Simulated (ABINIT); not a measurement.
# TlBr (Pm-3m): G0W0 in ABINIT against the screening cutoff in the self-energy

Aim: move the screening cutoff in the self-energy of a G0W0 run on TlBr (Pm-3m) over a wide range.

Program: ABINIT 10.8.3. Level of theory: PBE and many-body steps on it, plane waves. Results are calculated unless marked as measured.

This is a report of a sequence of runs, with most program output left out.

### Step 1. Set-up

It takes space group Pm-3m (No. 221, cubic). Conventional cell: a = 3.980 Å, b = 3.980 Å, c = 3.980 Å, α = 90.00°, β = 90.00°, γ = 90.00°. Nearest to Tl lie 8 Br at 3.45 Å. Nearest to Br lie 8 Tl at 3.45 Å. Farther neighbours and most contacts between anions are not listed.

The cell and positions come from the Crystallography Open Database and are kept as given unless a step says otherwise. Spin-orbit coupling is left out unless a step names it.

### Step 2. Screening, 4×4×4 mesh, 575 bands, screening to 326.5 eV

This step: ABINIT 10.8.3; RPA screening on PBE, plane waves, norm-conserving pseudopotentials.

The RPA dielectric matrix is built and inverted for each q.

The input, run.abi:

```
acell 3*1.0 Angstrom
rprim 
  3.980000000000 0.000000000000 0.000000000000
  0.000000000000 3.980000000000 0.000000000000
  0.000000000000 0.000000000000 3.980000000000
ntypat 2
znucl 81 35
natom 2
typat 1 2
xred 
  0.000000000000 0.000000000000 0.000000000000
  0.500000000000 0.500000000000 0.500000000000
pp_dirpath "pseudos"
pseudos "Tl.upf, Br.upf"
ecut 27
ngkpt 4 4 4
nshiftk 1
shiftk 0 0 0
kptopt 1
chksymbreak 0
istwfk *1
occopt 1
irdwfk 1
optdriver 3
nband 575
ecuteps 12
inclvkb 2
awtr 1
symchi 1
indata_prefix "in"
outdata_prefix "out"
tmpdata_prefix "tmp"
```

The run is started by

```bash
> OMP_NUM_THREADS=1 mpirun -n 4 abinit run.abi > log
```

Elapsed: 6.9 min, on 4 MPI ranks of AMD EPYC 7R13 (Zen 3), shared host; peak memory 3.5 GiB.

This step gave:

| Property | Result |
| --- | --- |
| ε∞ with local fields, on this mesh, along the program's q direction | 6.531 |
| the same without local fields | 7.712 |
| plasma frequency | 20.91 eV |
| plane waves in the screening matrix | 847 |

Local fields lower ε∞ by 15 %. On a Γ-centred mesh this coarse the value itself is usually too large, while a short band sum pulls it down.

### Step 3. 1.2 Ha

This step: G0W0 on PBE, plane waves, norm-conserving pseudopotentials.

Edit run.abi of step 2 so:

```diff
@@ -23,8 +23,17 @@
 irdwfk 1
-optdriver 3
+optdriver 4
 nband 575
-ecuteps 12
-inclvkb 2
-awtr 1
-symchi 1
+gwcalctyp 0
+ecutsigx 27
+symsigma 1
+nkptgw 2
+kptgw 
+  0.5000000000 0.0000000000 0.0000000000
+  0.0000000000 0.0000000000 0.0000000000
+bdgw 
+  8 13
+  8 12
+ecuteps 1.2
+irdscr 1
+ppmodel 1
 indata_prefix "in"
```

Wall time 7.4 s (4 MPI ranks); peak memory 1.8 GiB; 29 s of CPU time.

Numbers from this step:

* G0W0 gap on the points computed: 2.397 eV
* starting gap on the mesh: 1.863 eV
* k of the valence top: 0.5, 0, 0
* k of the conduction bottom: 0.5, 0, 0
* Z at the valence top: 0.812
* Z at the conduction bottom: 0.827
* least direct G0W0 gap on the computed points: 2.397 eV

### Step 4. 2.4 Ha

Edit run.abi of step 3 so:

```diff
@@ -35,3 +35,3 @@
   8 12
-ecuteps 1.2
+ecuteps 2.4
 irdscr 1
```

It took 13 s on 4 MPI ranks; peak memory 1.8 GiB; 50 s of CPU time.

This step gave:

* G0W0 gap on the points computed: 2.678 eV
* starting gap on the mesh: 1.863 eV
* k of the valence top: 0.5, 0, 0
* k of the conduction bottom: 0.5, 0, 0
* Z at the valence top: 0.8
* Z at the conduction bottom: 0.823
* least direct G0W0 gap on the computed points: 2.678 eV

### Step 5. 4.2 Ha

The self-energy is evaluated for the states that the input lists, and the levels follow from it, in one-shot runs by the linearised quasiparticle equation.

Edit run.abi of step 4 so:

```diff
@@ -35,3 +35,3 @@
   8 12
-ecuteps 2.4
+ecuteps 4.2
 irdscr 1
```

Wall time 34 s (4 MPI ranks); peak memory 2.1 GiB.

Numbers from this step:

- G0W0 gap on the points computed: 2.81 eV
- starting gap on the mesh: 1.863 eV
- k of the valence top: 0.5, 0, 0
- k of the conduction bottom: 0.5, 0, 0
- least direct G0W0 gap on the computed points: 2.81 eV

The gap on the mesh goes from 1.86 eV to 2.81 eV, a correction of +0.95 eV.

### Step 6. 6 Ha

Edit run.abi of step 5 so:

```diff
@@ -35,3 +35,3 @@
   8 12
-ecuteps 4.2
+ecuteps 6
 irdscr 1
```

The job ended after 87 s (4 MPI ranks; peak memory 2.2 GiB; 5.8 min of CPU time).

This step gave:

| Property | Result |
| --- | --- |
| G0W0 gap on the points computed | 2.879 eV |
| starting gap on the mesh | 1.863 eV |
| k of the valence top | 0.5, 0, 0 |
| k of the conduction bottom | 0.5, 0, 0 |
| least direct G0W0 gap on the computed points | 2.879 eV |

Against the run before, the gap moves by +0.069 eV.

### Step 7. 9 Ha

Edit run.abi of step 6 so:

```diff
@@ -35,3 +35,3 @@
   8 12
-ecuteps 6
+ecuteps 9
 irdscr 1
```

Wall time 4 min (4 MPI ranks); peak memory 3 GiB; 16 min of CPU time.

This step gave:

* G0W0 gap on the points computed: 2.927 eV
* starting gap on the mesh: 1.863 eV
* k of the valence top: 0.5, 0, 0
* k of the conduction bottom: 0.5, 0, 0
* least direct G0W0 gap on the computed points: 2.927 eV

Against the run before, the gap moves by +0.048 eV.

### Step 8. 12 Ha

Edit run.abi of step 7 so:

```diff
@@ -35,3 +35,3 @@
   8 12
-ecuteps 9
+ecuteps 12
 irdscr 1
```

Elapsed: 10 min, on 4 MPI ranks; peak memory 4.8 GiB; 42 min of CPU time.

This step gave:

| Item | Value |
| --- | --- |
| G0W0 gap on the points computed | 2.945 eV |
| starting gap on the mesh | 1.863 eV |
| k of the valence top | 0.5, 0, 0 |
| k of the conduction bottom | 0.5, 0, 0 |
| least direct G0W0 gap on the computed points | 2.945 eV |

Against the run before, the gap moves by +0.018 eV.

### Step 9. The runs together

Times are wall times on 4 MPI ranks of AMD EPYC 7R13 (Zen 3), shared host, good to a factor of about two. A run's time includes the screening step that it read.

```
   run   mesh  bands  screening cutoff (eV)  DFT gap (eV)  gap on the mesh (eV)  direct (eV)  ε∞ used     time
1.2 Ha  4×4×4    575                   32.7         1.863                 2.397        2.397     6.53    7 min
2.4 Ha  4×4×4    575                   65.3         1.863                 2.678        2.678     6.53  7.1 min
4.2 Ha  4×4×4    575                  114.3         1.863                 2.810        2.810     6.53  7.4 min
  6 Ha  4×4×4    575                  163.3         1.863                 2.879        2.879     6.53  8.3 min
  9 Ha  4×4×4    575                  244.9         1.863                 2.927        2.927     6.53   11 min
 12 Ha  4×4×4    575                  326.5         1.863                 2.945        2.945     6.53   17 min
```

### Step 10. Results

| Item | Value |
| --- | --- |
| 1.2 Ha | 2.397 eV |
| 2.4 Ha | 2.678 eV |
| 4.2 Ha | 2.810 eV |
| 6 Ha | 2.879 eV |
| 9 Ha | 2.927 eV |
| 12 Ha | 2.945 eV |
| known limits | not at the basis limit; exchange with frozen shells missing; no spin-orbit coupling; coarse k mesh |

What this shows: The setting moved: screening cutoff in the self-energy. From 1.2 Ha to 12 Ha the gap moves by +0.55 eV, for 2.5 times the time. The last step still moves it by +0.018 eV. Bands and screening cutoff are coupled, so a series along one setting does not show full convergence. Bands and cutoff are finite, so the gap is not at the basis limit. The miss can reach some tenths of an eV and take either sign; the mesh is an error of its own. In the G0W0 runs levels were corrected at 2 k points alone, so a gap called «on the mesh» is the least over those, and an edge elsewhere would be missed. The 4×4×4 mesh is coarse for this cell, which bears on the long-range parts of exchange and screening. Where an edge is built on 6p states of lead, bismuth or thallium, scalar-relativistic gaps usually stand too wide, by a few tenths to over one eV. The norm-conserving file of at least one element keeps a d shell over frozen s and p shells of the same row. Exchange with those shells is missing from the self-energy, an error of 0.3 to 0.9 eV in cases checked, whose sign depends on which edge lies on those atoms. The many-body steps are scalar-relativistic: spin-orbit coupling is not in them.

[Paths, hosts, dates, memory and timing lines, banners, echoed tables and standing remarks are left out of the program output.]

[Logs are printed without paths, hosts, clocks, repeated set-up lines and the standing remarks that a program may print on its own settings, such as how far it seeks lower states.]

[Runs of the session that timed out or met a known fault of the program may be left out.]

[Hosts, paths, dates, database ids (printed as entryN), source tags and the programs' standing remarks are cut or masked in the printed files.]

[G0W0 gaps are taken among the corrected bands and points alone; a level outside them can change the order at an edge.]

[Where the unnamed code stands beside ABINIT at settings called matched, ABINIT's density can come from a denser mesh and the files from another edition; pairs whose starting gaps differed by over 0.03 eV were left out, so agreement reads better than it is.]
